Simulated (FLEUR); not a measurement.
# CeSb: cost and accuracy of the functional, part 3 of 3

Two starts of CeSb are run at each set of the functional. What moves?

FLEUR MaX-R8.1; several functionals, all with U = 6 eV on Ce f; all-electron FLAPW, Dirac cores, scalar-relativistic bands.

So far, largest spin moment in the muffin-tin sphere (μB): step 2 (rung 1 (LDA (VWN)), start ferro +, LDA LAPW, FLEUR) 1.00; step 7 (rung 3 (PBEsol), start antiferro q=(0,1/2,1/2) +-, PBEsol LAPW, FLEUR) 1.01; step 8 (rung 4 (revPBE), start ferro +, revPBE LAPW, FLEUR) 1.00; step 9 (rung 4 (revPBE), start antiferro q=(0,1/2,1/2) +-, revPBE LAPW, FLEUR) 1.01; step 10 (rung 5 (Wu-Cohen GGA), start ferro +, Wu-Cohen LAPW, FLEUR) 1.00.

The database entry behind the starting cell differs from later determinations by our own check (about 0.3 % short), so it need not match the best structure at ambient conditions.

### 11. Set 5 (Wu-Cohen GGA), start antiferro q=(0,1/2,1/2) +-

The k list default-1 (kpts.xml, not shown) is a Γ-centred 8×4×8 mesh.

The input, inp.xml:

```
<?xml version="1.0" encoding="UTF-8" standalone="no"?>
<fleurInput fleurInputVersion="0.39">
   <comment>
      CeSb
   </comment>
   <calculationSetup>
      <cutoffs Kmax="3.6" Gmax="10.8" GmaxXC="10.8" numbands="0"/>
      <scfLoop itmax="130" minDistance="0.0001" maxIterBroyd="15" imix="Anderson" alpha="0.05" precondParam="0.0" spinf="2.0" sdNocoIR="T"/>
      <coreElectrons ctail="T" frcor="F" kcrel="0" coretail_lmax="0"/>
      <xcFunctional name="wc" relativisticCorrections="F"/>
      <magnetism jspins="2"/>
      <soc l_soc="F" theta="0.0" phi="0.0" spav="F"/>
      <expertModes spex="0" secvar="F"/>
      <geometryOptimization l_f="F" forcealpha="1.0" forcemix="BFGS" epsdisp="0.00001" epsforce="0.00001"/>
      <ldaU l_linMix="F" mixParam="0.05" spinf="1.0"/>
   </calculationSetup>
   <cell>
      <bzIntegration valenceElectrons="54.0" mode="hist" fermiSmearingEnergy="0.00293995">
         <kPointListSelection listName="default-1"/>
         <xi:include xmlns:xi="http://www.w3.org/2001/XInclude" href="kpts.xml"> </xi:include>
      </bzIntegration>
      <xi:include xmlns:xi="http://www.w3.org/2001/XInclude" href="sym.xml"> </xi:include>
      <bulkLattice scale="1.0">
         <bravaisMatrix>
            <row-1>    0.0000000000000000     6.0461787356576995     6.0461787356576995</row-1>
            <row-2>   12.0923574713153990     0.0000000000000000    12.0923574713153990</row-2>
            <row-3>   12.0923574713153990     6.0461787356576995     6.0461787356576995</row-3>
         </bravaisMatrix>
      </bulkLattice>
   </cell>
   <atomSpecies>
      <species name="Cerium (Ce1.000" element="Ce" atomicNumber="58">
         <mtSphere radius="2.8" gridPoints="925" logIncrement="0.014"/>
         <atomicCutoffs lmax="10" lnonsphr="8"/>
         <electronConfig flipSpins="F">
            <coreConfig>(1s1/2) (2s1/2) (2p1/2) (2p3/2) (3s1/2) (3p1/2) (3p3/2) (4s1/2) (3d3/2) (3d5/2) (4p1/2) (4p3/2) (4d3/2) (4d5/2)</coreConfig>
            <valenceConfig>(5s1/2) (5p1/2) (5p3/2) (6s1/2) (5d3/2) (5d5/2) (4f5/2) (4f7/2)</valenceConfig>
            <stateOccupation state="(5d3/2)" spinUp="0.2" spinDown="0.2"/>
            <stateOccupation state="(5d5/2)" spinUp="0.3" spinDown="0.3"/>
            <stateOccupation state="(4f5/2)" spinUp="0.4285714285714" spinDown="0.0"/>
            <stateOccupation state="(4f7/2)" spinUp="0.5714285714286" spinDown="0.0"/>
         </electronConfig>
         <energyParameters s="6" p="6" d="5" f="4"/>
         <ldaU l="3" U="6.0" J="0.0" l_amf="F"/>
         <lo type="SCLO" l="0" n="5" eDeriv="0"/>
         <lo type="SCLO" l="1" n="5" eDeriv="0"/>
      </species>
      <species name="Cerium (Ce-1.000" element="Ce" atomicNumber="58">
         <mtSphere radius="2.8" gridPoints="925" logIncrement="0.014"/>
         <atomicCutoffs lmax="10" lnonsphr="8"/>
         <electronConfig flipSpins="F">
            <coreConfig>(1s1/2) (2s1/2) (2p1/2) (2p3/2) (3s1/2) (3p1/2) (3p3/2) (4s1/2) (3d3/2) (3d5/2) (4p1/2) (4p3/2) (4d3/2) (4d5/2)</coreConfig>
            <valenceConfig>(5s1/2) (5p1/2) (5p3/2) (6s1/2) (5d3/2) (5d5/2) (4f5/2) (4f7/2)</valenceConfig>
            <stateOccupation state="(5d3/2)" spinUp="0.2" spinDown="0.2"/>
            <stateOccupation state="(5d5/2)" spinUp="0.3" spinDown="0.3"/>
            <stateOccupation state="(4f5/2)" spinUp="0.0" spinDown="0.4285714285714"/>
            <stateOccupation state="(4f7/2)" spinUp="0.0" spinDown="0.5714285714286"/>
         </electronConfig>
         <energyParameters s="6" p="6" d="5" f="4"/>
         <ldaU l="3" U="6.0" J="0.0" l_amf="F"/>
         <lo type="SCLO" l="0" n="5" eDeriv="0"/>
         <lo type="SCLO" l="1" n="5" eDeriv="0"/>
      </species>
      <species name="Antimony (Sb)" element="Sb" atomicNumber="51">
         <mtSphere radius="2.8" gridPoints="925" logIncrement="0.014"/>
         <atomicCutoffs lmax="10" lnonsphr="8"/>
         <electronConfig flipSpins="F">
            <coreConfig>(1s1/2) (2s1/2) (2p1/2) (2p3/2) (3s1/2) (3p1/2) (3p3/2) (4s1/2) (3d3/2) (3d5/2) (4p1/2) (4p3/2)</coreConfig>
            <valenceConfig>(5s1/2) (4d3/2) (4d5/2) (5p1/2) (5p3/2)</valenceConfig>
            <stateOccupation state="(5p1/2)" spinUp="0.500000" spinDown="0.500000"/>
            <stateOccupation state="(5p3/2)" spinUp="1.000000" spinDown="1.000000"/>
         </electronConfig>
         <energyParameters s="5" p="5" d="5" f="4"/>
         <lo type="SCLO" l="2" n="4" eDeriv="0"/>
      </species>
   </atomSpecies>
   <atomGroups>
      <atomGroup species="Cerium (Ce1.000">
         <relPos label="                   1">.0000000000 .0000000000 .0000000000</relPos>
         <force calculate="T" relaxXYZ="TTT"/>
      </atomGroup>
      <atomGroup species="Cerium (Ce-1.000">
         <relPos label="                   2">.0000000000 1.000/2.000 .0000000000</relPos>
         <force calculate="T" relaxXYZ="TTT"/>
      </atomGroup>
      <atomGroup species="Antimony (Sb)">
         <relPos label="                   3">1.000/2.000 .0000000000 1.000/2.000</relPos>
         <force calculate="T" relaxXYZ="TTT"/>
      </atomGroup>
      <atomGroup species="Antimony (Sb)">
         <relPos label="                   4">1.000/2.000 1.000/2.000 1.000/2.000</relPos>
         <force calculate="T" relaxXYZ="TTT"/>
      </atomGroup>
   </atomGroups>
   <output dos="F" band="F" slice="F">
      <bandDOS minEnergy="-.5*Htr" maxEnergy="0.5*Htr" sigma="0.015" storeEVData="T"/>
      <plotting iplot="0" polar="F">
         <plot TwoD="T" vec1="  1.0  0.0  0.0" vec2="  0.0  1.0  0.0" vec3="  0.0  0.0  1.0" zero="  0.0  0.0  0.0" file="plot"/>
      </plotting>
      <moessbauerParams electricFieldGradient="F" isomerShift="F" coreHyperfine="F" valenceHyperfine="F"/>
   </output>
</fleurInput>
```

The input, crystal.txt:

```
CeSb
&input film=F cartesian=F /
0.00000000000  3.19950000000  3.19950000000
6.39900000000  0.00000000000  6.39900000000
6.39900000000  3.19950000000  3.19950000000
1.8897261246
1.0 1.0 1.0

4
58 0.00000000000  0.00000000000  0.00000000000 : 1.000
58 0.00000000000  0.50000000000  0.00000000000 : -1.000
51 0.50000000000  0.00000000000  0.50000000000
51 0.50000000000  0.50000000000  0.50000000000

&kpt div1=8 div2=4 div3=8 gamma=T /
```

On the command line:

```
> OMP_NUM_THREADS=1 inpgen -f crystal.txt > inpgen.log  # inp.xml is then edited as shown
> OMP_NUM_THREADS=1 mpirun -n 4 fleur_MPI > fleur.log
```

Run time: 2.2 min. Hardware: 4 MPI ranks of Intel Xeon Platinum 8559C (Emerald Rapids), shared host; peak memory 0.57 GiB.

This step gave:

| Item | Value |
| --- | --- |
| free energy | -835252.2400 eV |
| program's band gap on this mesh (in a metal only a level spacing) | 1.86e-5 eV |
| magnetization | 0 μB |
| final state | antiferromagnetic |
| largest moment | 1.012 μB |

This start lies -0.9 meV a seeded atom from the first, a change of -0.0 meV since set 4; its largest moment is 1.01 μB.

### 12. Set 6 (PW91), start ferro +

The k list default-1 (kpts.xml, not shown) is a Γ-centred 8×8×8 mesh.

inp.xml, as its differences from that of step 11:

```diff
@@ -9,3 +9,3 @@
       <coreElectrons ctail="T" frcor="F" kcrel="0" coretail_lmax="0"/>
-      <xcFunctional name="wc" relativisticCorrections="F"/>
+      <xcFunctional name="pw91" relativisticCorrections="F"/>
       <magnetism jspins="2"/>
@@ -17,3 +17,3 @@
    <cell>
-      <bzIntegration valenceElectrons="54.0" mode="hist" fermiSmearingEnergy="0.00293995">
+      <bzIntegration valenceElectrons="27.0" mode="hist" fermiSmearingEnergy="0.00293995">
          <kPointListSelection listName="default-1"/>
@@ -25,4 +25,4 @@
             <row-1>    0.0000000000000000     6.0461787356576995     6.0461787356576995</row-1>
-            <row-2>   12.0923574713153990     0.0000000000000000    12.0923574713153990</row-2>
-            <row-3>   12.0923574713153990     6.0461787356576995     6.0461787356576995</row-3>
+            <row-2>    6.0461787356576995     0.0000000000000000     6.0461787356576995</row-2>
+            <row-3>    6.0461787356576995     6.0461787356576995     0.0000000000000000</row-3>
          </bravaisMatrix>
@@ -41,18 +41,2 @@
             <stateOccupation state="(4f7/2)" spinUp="0.5714285714286" spinDown="0.0"/>
-         </electronConfig>
-         <energyParameters s="6" p="6" d="5" f="4"/>
-         <ldaU l="3" U="6.0" J="0.0" l_amf="F"/>
-         <lo type="SCLO" l="0" n="5" eDeriv="0"/>
-         <lo type="SCLO" l="1" n="5" eDeriv="0"/>
-      </species>
-      <species name="Cerium (Ce-1.000" element="Ce" atomicNumber="58">
-         <mtSphere radius="2.8" gridPoints="925" logIncrement="0.014"/>
-         <atomicCutoffs lmax="10" lnonsphr="8"/>
-         <electronConfig flipSpins="F">
-            <coreConfig>(1s1/2) (2s1/2) (2p1/2) (2p3/2) (3s1/2) (3p1/2) (3p3/2) (4s1/2) (3d3/2) (3d5/2) (4p1/2) (4p3/2) (4d3/2) (4d5/2)</coreConfig>
-            <valenceConfig>(5s1/2) (5p1/2) (5p3/2) (6s1/2) (5d3/2) (5d5/2) (4f5/2) (4f7/2)</valenceConfig>
-            <stateOccupation state="(5d3/2)" spinUp="0.2" spinDown="0.2"/>
-            <stateOccupation state="(5d5/2)" spinUp="0.3" spinDown="0.3"/>
-            <stateOccupation state="(4f5/2)" spinUp="0.0" spinDown="0.4285714285714"/>
-            <stateOccupation state="(4f7/2)" spinUp="0.0" spinDown="0.5714285714286"/>
          </electronConfig>
@@ -81,12 +65,4 @@
       </atomGroup>
-      <atomGroup species="Cerium (Ce-1.000">
-         <relPos label="                   2">.0000000000 1.000/2.000 .0000000000</relPos>
-         <force calculate="T" relaxXYZ="TTT"/>
-      </atomGroup>
       <atomGroup species="Antimony (Sb)">
-         <relPos label="                   3">1.000/2.000 .0000000000 1.000/2.000</relPos>
-         <force calculate="T" relaxXYZ="TTT"/>
-      </atomGroup>
-      <atomGroup species="Antimony (Sb)">
-         <relPos label="                   4">1.000/2.000 1.000/2.000 1.000/2.000</relPos>
+         <relPos label="                   2">1.000/2.000 1.000/2.000 1.000/2.000</relPos>
          <force calculate="T" relaxXYZ="TTT"/>
```

The input, crystal.txt:

```
CeSb
&input film=F cartesian=F /
0.00000000000  3.19950000000  3.19950000000
3.19950000000  0.00000000000  3.19950000000
3.19950000000  3.19950000000  0.00000000000
1.8897261246
1.0 1.0 1.0

2
58 0.00000000000  0.00000000000  0.00000000000 : 1.000
51 0.50000000000  0.50000000000  0.50000000000

&kpt div1=8 div2=8 div3=8 gamma=T /
```

Elapsed: 16 s, on 4 MPI ranks; peak memory 0.26 GiB.

Numbers from this step:

```
free energy                                                       : -417725.9158 eV
program's band gap on this mesh (in a metal only a level spacing) : 0.07669 eV
magnetization                                                     : 1.010 μB
final state                                                       : ferromagnetic
largest moment                                                    : 1.002 μB
```

The largest moment is that of set 5, at 0.97 times its CPU time.

### 13. Set 6 (PW91), start antiferro q=(0,1/2,1/2) +-

The k list default-1 (kpts.xml, not shown) is a Γ-centred 8×4×8 mesh.

inp.xml, as its differences from that of step 12:

```diff
@@ -17,3 +17,3 @@
    <cell>
-      <bzIntegration valenceElectrons="27.0" mode="hist" fermiSmearingEnergy="0.00293995">
+      <bzIntegration valenceElectrons="54.0" mode="hist" fermiSmearingEnergy="0.00293995">
          <kPointListSelection listName="default-1"/>
@@ -25,4 +25,4 @@
             <row-1>    0.0000000000000000     6.0461787356576995     6.0461787356576995</row-1>
-            <row-2>    6.0461787356576995     0.0000000000000000     6.0461787356576995</row-2>
-            <row-3>    6.0461787356576995     6.0461787356576995     0.0000000000000000</row-3>
+            <row-2>   12.0923574713153990     0.0000000000000000    12.0923574713153990</row-2>
+            <row-3>   12.0923574713153990     6.0461787356576995     6.0461787356576995</row-3>
          </bravaisMatrix>
@@ -41,2 +41,18 @@
             <stateOccupation state="(4f7/2)" spinUp="0.5714285714286" spinDown="0.0"/>
+         </electronConfig>
+         <energyParameters s="6" p="6" d="5" f="4"/>
+         <ldaU l="3" U="6.0" J="0.0" l_amf="F"/>
+         <lo type="SCLO" l="0" n="5" eDeriv="0"/>
+         <lo type="SCLO" l="1" n="5" eDeriv="0"/>
+      </species>
+      <species name="Cerium (Ce-1.000" element="Ce" atomicNumber="58">
+         <mtSphere radius="2.8" gridPoints="925" logIncrement="0.014"/>
+         <atomicCutoffs lmax="10" lnonsphr="8"/>
+         <electronConfig flipSpins="F">
+            <coreConfig>(1s1/2) (2s1/2) (2p1/2) (2p3/2) (3s1/2) (3p1/2) (3p3/2) (4s1/2) (3d3/2) (3d5/2) (4p1/2) (4p3/2) (4d3/2) (4d5/2)</coreConfig>
+            <valenceConfig>(5s1/2) (5p1/2) (5p3/2) (6s1/2) (5d3/2) (5d5/2) (4f5/2) (4f7/2)</valenceConfig>
+            <stateOccupation state="(5d3/2)" spinUp="0.2" spinDown="0.2"/>
+            <stateOccupation state="(5d5/2)" spinUp="0.3" spinDown="0.3"/>
+            <stateOccupation state="(4f5/2)" spinUp="0.0" spinDown="0.4285714285714"/>
+            <stateOccupation state="(4f7/2)" spinUp="0.0" spinDown="0.5714285714286"/>
          </electronConfig>
@@ -65,4 +81,12 @@
       </atomGroup>
+      <atomGroup species="Cerium (Ce-1.000">
+         <relPos label="                   2">.0000000000 1.000/2.000 .0000000000</relPos>
+         <force calculate="T" relaxXYZ="TTT"/>
+      </atomGroup>
       <atomGroup species="Antimony (Sb)">
-         <relPos label="                   2">1.000/2.000 1.000/2.000 1.000/2.000</relPos>
+         <relPos label="                   3">1.000/2.000 .0000000000 1.000/2.000</relPos>
+         <force calculate="T" relaxXYZ="TTT"/>
+      </atomGroup>
+      <atomGroup species="Antimony (Sb)">
+         <relPos label="                   4">1.000/2.000 1.000/2.000 1.000/2.000</relPos>
          <force calculate="T" relaxXYZ="TTT"/>
```

The input, crystal.txt:

```
CeSb
&input film=F cartesian=F /
0.00000000000  3.19950000000  3.19950000000
6.39900000000  0.00000000000  6.39900000000
6.39900000000  3.19950000000  3.19950000000
1.8897261246
1.0 1.0 1.0

4
58 0.00000000000  0.00000000000  0.00000000000 : 1.000
58 0.00000000000  0.50000000000  0.00000000000 : -1.000
51 0.50000000000  0.00000000000  0.50000000000
51 0.50000000000  0.50000000000  0.50000000000

&kpt div1=8 div2=4 div3=8 gamma=T /
```

The job ended after 2.2 min (4 MPI ranks; peak memory 0.58 GiB).

Numbers from this step:

```yaml
free_energy: -835451.8335 eV
program_s_band_gap_on_this_mesh_in_a_metal_only_a_level_spacing: 1.03e-4 eV
magnetization: 0 μB
final_state: antiferromagnetic
largest_moment: 1.012 μB
```

This start lies -0.9 meV a seeded atom from the first, a change of +0.0 meV since set 5; its largest moment is 1.01 μB.

### 14. Side by side

List, by row:

| set | functional | state from the first start | state from the second start | second less first (meV a seeded atom) | moment, first (μB) | moment, second (μB) | CPU time (s), all starts |
| --- | --- | --- | --- | --- | --- | --- | --- |
| 1 | LDA (VWN) | ferromagnetic | antiferromagnetic | -0.79 | 1.001 | 1.011 | 553.4 |
| 2 | PBE | ferromagnetic | antiferromagnetic | -0.9333 | 1.001 | 1.012 | 602.9 |
| 3 | PBEsol | ferromagnetic | antiferromagnetic | -0.8923 | 1.001 | 1.011 | 605.5 |
| 4 | revPBE | ferromagnetic | antiferromagnetic | -0.9298 | 1.001 | 1.012 | 603 |
| 5 | Wu-Cohen GGA | ferromagnetic | antiferromagnetic | -0.9494 | 1.001 | 1.012 | 586.1 |
| 6 | PW91 | ferromagnetic | antiferromagnetic | -0.926 | 1.002 | 1.012 | 590.7 |

### 15. Outcome

| Quantity | Value |
| --- | --- |
| range of the moment in the table, second start | 1.01 to 1.01 μB |
| range of CPU time | 9.2 min to 10 min |
| range of the energy difference | -0.949 to -0.790 meV a seeded atom |

**Reading.** For the second start the functionals, all with the same U, give moments from 1.01 to 1.01 μB and energy differences from -0.949 to -0.790 meV a seeded atom, so the functional hardly matters here; all use the same cell, so differences in their own lattice constants don't enter. The second start ends lower on every set. Differences are of free energies, so a wide smearing enters them. Open f shells have many stationary orbital fillings, so the state need not be the lowest, and spin-only moments miss the orbital part.

[Logs and program files are shortened in this print: banners, set-up blocks, solver, clock and traceback lines can be left out without a mark of their own.]

[Logs are printed without paths, hosts, clocks, repeated set-up lines and the standing remarks that a program may print on its own settings, such as how far it seeks lower states.]

[Hosts, paths, dates, database ids (printed as entryN), source tags and the programs' standing remarks are cut or masked in the printed files.]

[Where a cell is said to come from a database of computed structures, the database is the Materials Project.]
